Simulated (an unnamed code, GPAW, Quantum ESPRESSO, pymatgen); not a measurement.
# HfRu: is the PBEsol cell converged?, part 2 of 2

A determination of HfRu (Moscow university chemistry bulletin 27 96 1972; from the Crystallography Open Database) has the symmetry Pm-3m by its coordinates and, in the standard setting, a = 3.2330 Å; the temperature isn't stated. Of 1 other database entry left by a screen for date, conditions and known doubts (one for each paper, copies merged, outliers from papers on other subjects dropped), 1 agrees within 0.3 % on the edges; its volume differs by -0.7 %. The calculations give a static lattice, without the thermal and zero-point expansion that the measured cell holds, so a cell somewhat smaller than measured can be the better one. Before PBEsol is judged against this, how far do numerical settings and the program move its result?

Plane-wave DFT relaxations.

So far. Step 5 (PBEsol, cutoff 600 eV): PBEsol, cutoff 600 eV: volume error -2.3 %, against -2.3 % for PBEsol; the edges move by 0.00 % at most.

## Step 6: PBEsol, k-mesh 13×13×13

Level of this step: DFT, PBEsol, plane waves, PAW default files, scalar-relativistic, no spin, cell and ions relaxed at zero pressure, no thermal or zero-point expansion (unnamed code).

This run takes the base input with another k-mesh, to see whether the cell has converged in Brillouin-zone sampling.

input.yaml reads:

```yaml
crystal:
  lattice:
    - [3.233, 0.0, 0.0]
    - [0.0, 3.233, 0.0]
    - [0.0, 0.0, 3.233]
  atoms:
    - { symbol: Hf, position: [0.0, 0.0, 0.0] }
    - { symbol: Ru, position: [0.5, 0.5, 0.5] }
kpoints:
  mp_grid: { grid: [13, 13, 13] }
scf:
  occupations: { method: fermi_dirac, width: 0.05 }
hamiltonian:
  xc: pbesol
  pseudopotentials: { kind: paw }
relax:
  f_tol: 0.01
  max_steps: 60
  cell: { stress_tol: 0.02 }
output:
  forces: true
  stress: true
```

Command:

```sh
$ dft run input.yaml --threads 4 --pin off --max-ram 8192MiB --backend cpu --events-out ev --progress --plain --runs-dir out
```

Numbers of over 12 decimals in the logs are rounded to 6 here.

Output:

```text
[...]
Crystal: 2 atoms, lattice volume = 33.792 Å³
Basis set: ecut = 420 eV, 691 PW (Γ), exchange–correlation on 48×48×48 points (8 copies of the dense FFT grid, shifted against one another)
Bands: 26, of which v1, the nominal top of the filled ones, is band 21 counted from 1 (20 counted from 0)
Symmetry: 48 space group operations
[...]
k-points: 84 of 2197
[...]
0.018349       0.000000      -0.000000
        0.000000       0.018349       0.000000
       -0.000000       0.000000       0.018349
  P = ⅓ Tr σ = 0.0183 GPa (0.183 kbar)
--- Relaxed structure (4 steps of the walk, 3 accepted, 1 SCFs on fresh bases) ---
[...]
cell:  # Å, volume = 33.0264 Å³
    - [3.208390, 0, 0]
    - [0, 3.208390, 0.0]
    - [0, 0.0, 3.208390]
  atoms:
    - { symbol: Hf, position: [0, 0, 0] }
    - { symbol: Ru, position: [0.500000, 0.500000, 0.500000] }
[key lines of the parts left out:]
SCF converged after 6 iterations
Free energy (F): -21416.050140 eV
Fermi energy:    23.236919 eV
```

It took 8.8 s on 4 threads of Arm Neoverse N1, shared host; peak memory 0.4 GiB.

Conventional cell: a = 3.2084 Å (-0.76 %); volume 16.513 Å³ an atom.

PBEsol, k-mesh 13×13×13: volume error -2.3 %, against -2.3 % for PBEsol; the edges move by 0.02 % at most.

## Step 7: PBEsol (QE, PseudoDojo)

Another program, Quantum ESPRESSO, with other potentials tests how much of the PBEsol result belongs to the implementation.

pw.in reads:

```
&control
  calculation = 'vc-relax'
  pseudo_dir = './'
  outdir = './tmp'
  disk_io = 'none'
  tstress = .true.
  tprnfor = .true.
  forc_conv_thr = 3.89e-04
  etot_conv_thr = 1.0e-4
  nstep = 60
/
&system
  ibrav = 0
  nat = 2
  ntyp = 2
  ecutwfc = 84
  ecutrho = 336
  occupations = 'smearing'
  smearing = 'fd'
  degauss = 0.00367
/
&electrons
  conv_thr = 1.0e-08
  mixing_beta = 0.4
  electron_maxstep = 120
/
&ions
/
&cell
  press_conv_thr = 0.3
/
ATOMIC_SPECIES
  Hf 178.490 Hf.upf
  Ru 101.070 Ru.upf
CELL_PARAMETERS angstrom
  3.23300000 0.00000000 0.00000000
  0.00000000 3.23300000 0.00000000
  0.00000000 0.00000000 3.23300000
ATOMIC_POSITIONS crystal
  Hf 0.00000000 0.00000000 0.00000000
  Ru 0.50000000 0.50000000 0.50000000
K_POINTS automatic
  10 10 10 0 0 0
```

Command:

```sh
$ OMP_NUM_THREADS=1 mpirun -n 4 pw.x -nk 4 -in pw.in > pw.x.log
```

Output:

```text
     [... banner and references ...]
Program PWSCF v.7.5 starts

          URL

     Parallel version (MPI & OpenMP), running on       4 processor cores
     Number of MPI processes:                 4
     Threads/MPI process:                     1

     MPI processes distributed on     1 nodes
     88910 MiB available memory on the printing compute node when the environment starts

     Current dimensions of program PWSCF are:
[...]
0.00000000  -0.00000209   0.00000000            0.00       -0.31        0.00
   0.00000000   0.00000000  -0.00000209            0.00        0.00       -0.31

     Message from routine punch:
     Nothing written, as per user request (disk_io='none')

     [... timings left out ...]
=------------------------------------------------------------------------------=
   JOB DONE.
=------------------------------------------------------------------------------=
[key lines of the parts left out:]
!    total energy              =    -314.92455156 Ry
the Fermi energy is    19.7206 ev
convergence has been achieved in  13 iterations
```

Conventional cell: a = 3.2081 Å (-0.77 %); volume 16.508 Å³ an atom.

PBEsol (QE, PseudoDojo): volume error -2.3 %, against -2.3 % for PBEsol; the edges move by 0.01 % at most.

## Step 8: PBEsol (QE, GBRV)

Another program, Quantum ESPRESSO, with other potentials tests how much of the PBEsol result belongs to the implementation.

pw.in: that of step 7 with these lines changed.

```diff
@@ -15,4 +15,4 @@
   ntyp = 2
-  ecutwfc = 84
-  ecutrho = 336
+  ecutwfc = 40
+  ecutrho = 240
   occupations = 'smearing'
@@ -32,4 +32,4 @@
 ATOMIC_SPECIES
-  Hf 178.490 Hf.upf
-  Ru 101.070 Ru.upf
+  Hf 178.490 hf_pbesol_v1.uspp.F.UPF
+  Ru 101.070 ru_pbesol_v1.2.uspp.F.UPF
 CELL_PARAMETERS angstrom
```

Output:

```text
     [... banner and references ...]
[banner, memory and clock lines left out]
Program PWSCF v.7.5 starts

          URL

     Message from routine setup:
     using ibrav=0 with symmetry is DISCOURAGED, use correct ibrav instead

     G-vector sticks info

     bravais-lattice index     =            0
     lattice parameter (alat)  =       6.1095  a.u.
     unit-cell volume          =     228.0414 (a.u.)^3
     number of atoms/cell      =            2
[...]
Computing stress (Cartesian axis) and pressure

     negative rho (up, down):  1.847E-01 0.000E+00
          total   stress  (Ry/bohr**3)                   (kbar)     P=       -0.59
[...]
0.00000000  -0.00000403   0.00000000            0.00       -0.59        0.00
   0.00000000   0.00000000  -0.00000403            0.00        0.00       -0.59

     Message from routine punch:
     Nothing written, as per user request (disk_io='none')

     [... timings left out ...]
[key lines of the parts left out:]
!    total energy              =    -352.89547536 Ry
the Fermi energy is    19.9397 ev
convergence has been achieved in  16 iterations
```

Conventional cell: a = 3.2035 Å (-0.91 %); volume 16.438 Å³ an atom.

PBEsol (QE, GBRV): volume error -2.7 %, against -2.3 % for PBEsol; the edges move by 0.13 % at most.

## Step 9: All runs together

```csv
run,Δa (%),ΔV (%),wall time
PBEsol,-0.78,-2.3,7.2 s
"PBEsol, k-mesh 8×8×8",-0.75,-2.2,4.7 s
"PBEsol, cutoff 300 eV",-0.67,-2.0,12 s
"PBEsol, cutoff 600 eV",-0.78,-2.3,9.8 s
"PBEsol, k-mesh 13×13×13",-0.76,-2.3,8.8 s
"PBEsol (QE, PseudoDojo)",-0.77,-2.3,-
"PBEsol (QE, GBRV)",-0.91,-2.7,-
```

The unnamed code times are on 4 threads of Arm Neoverse N1, shared host.

## Step 10: Outcome

| Property | Result |
| --- | --- |
| measured volume | 16.896 Å³ an atom |
| PBEsol, base settings | 16.503 Å³ an atom (-2.3 %) |
| range over the runs of the table | -2.7 to -2.0 % |

In words: Among the runs of the table, settings and programs move the PBEsol volume by 0.4 points at most (PBEsol (QE, GBRV)) and single edges by 0.13 %, against a volume error of -2.3 % in the base run. A denser mesh and a higher cutoff move no edge by more than 0.03 %. Across programs and their potentials the volume differs by 0.0 points (PBEsol (QE, PseudoDojo)) and -0.4 points (PBEsol (QE, GBRV)); their own cutoffs and meshes weren't tested, so this compares set-ups and not programs. Thermal and zero-point motion add to the measured volume, from a few tenths of a percent in stiff or open networks to a few percent in soft salts, soft metals and crystals of the lightest elements. A static lattice lacks it, so the fair target lies below the measured volume, by an amount that wasn't calculated. The other entries differ from the reference by up to 0.7 % in volume. A run of the series with spin-orbit coupling shifts the PBEsol volume by -0.1 points. The series held 20 more runs that this account leaves out, of which 6 used unsound settings on purpose. Their results may lie outside the ranges given here.

[Logs are printed without paths, hosts, clocks, repeated set-up lines and the standing remarks that a program may print on its own settings, such as how far it seeks lower states.]

[Hosts, paths, dates, database ids (printed as entryN), source tags and the programs' standing remarks are cut or masked in the printed files.]

[Quantum ESPRESSO's closing line is left out.]
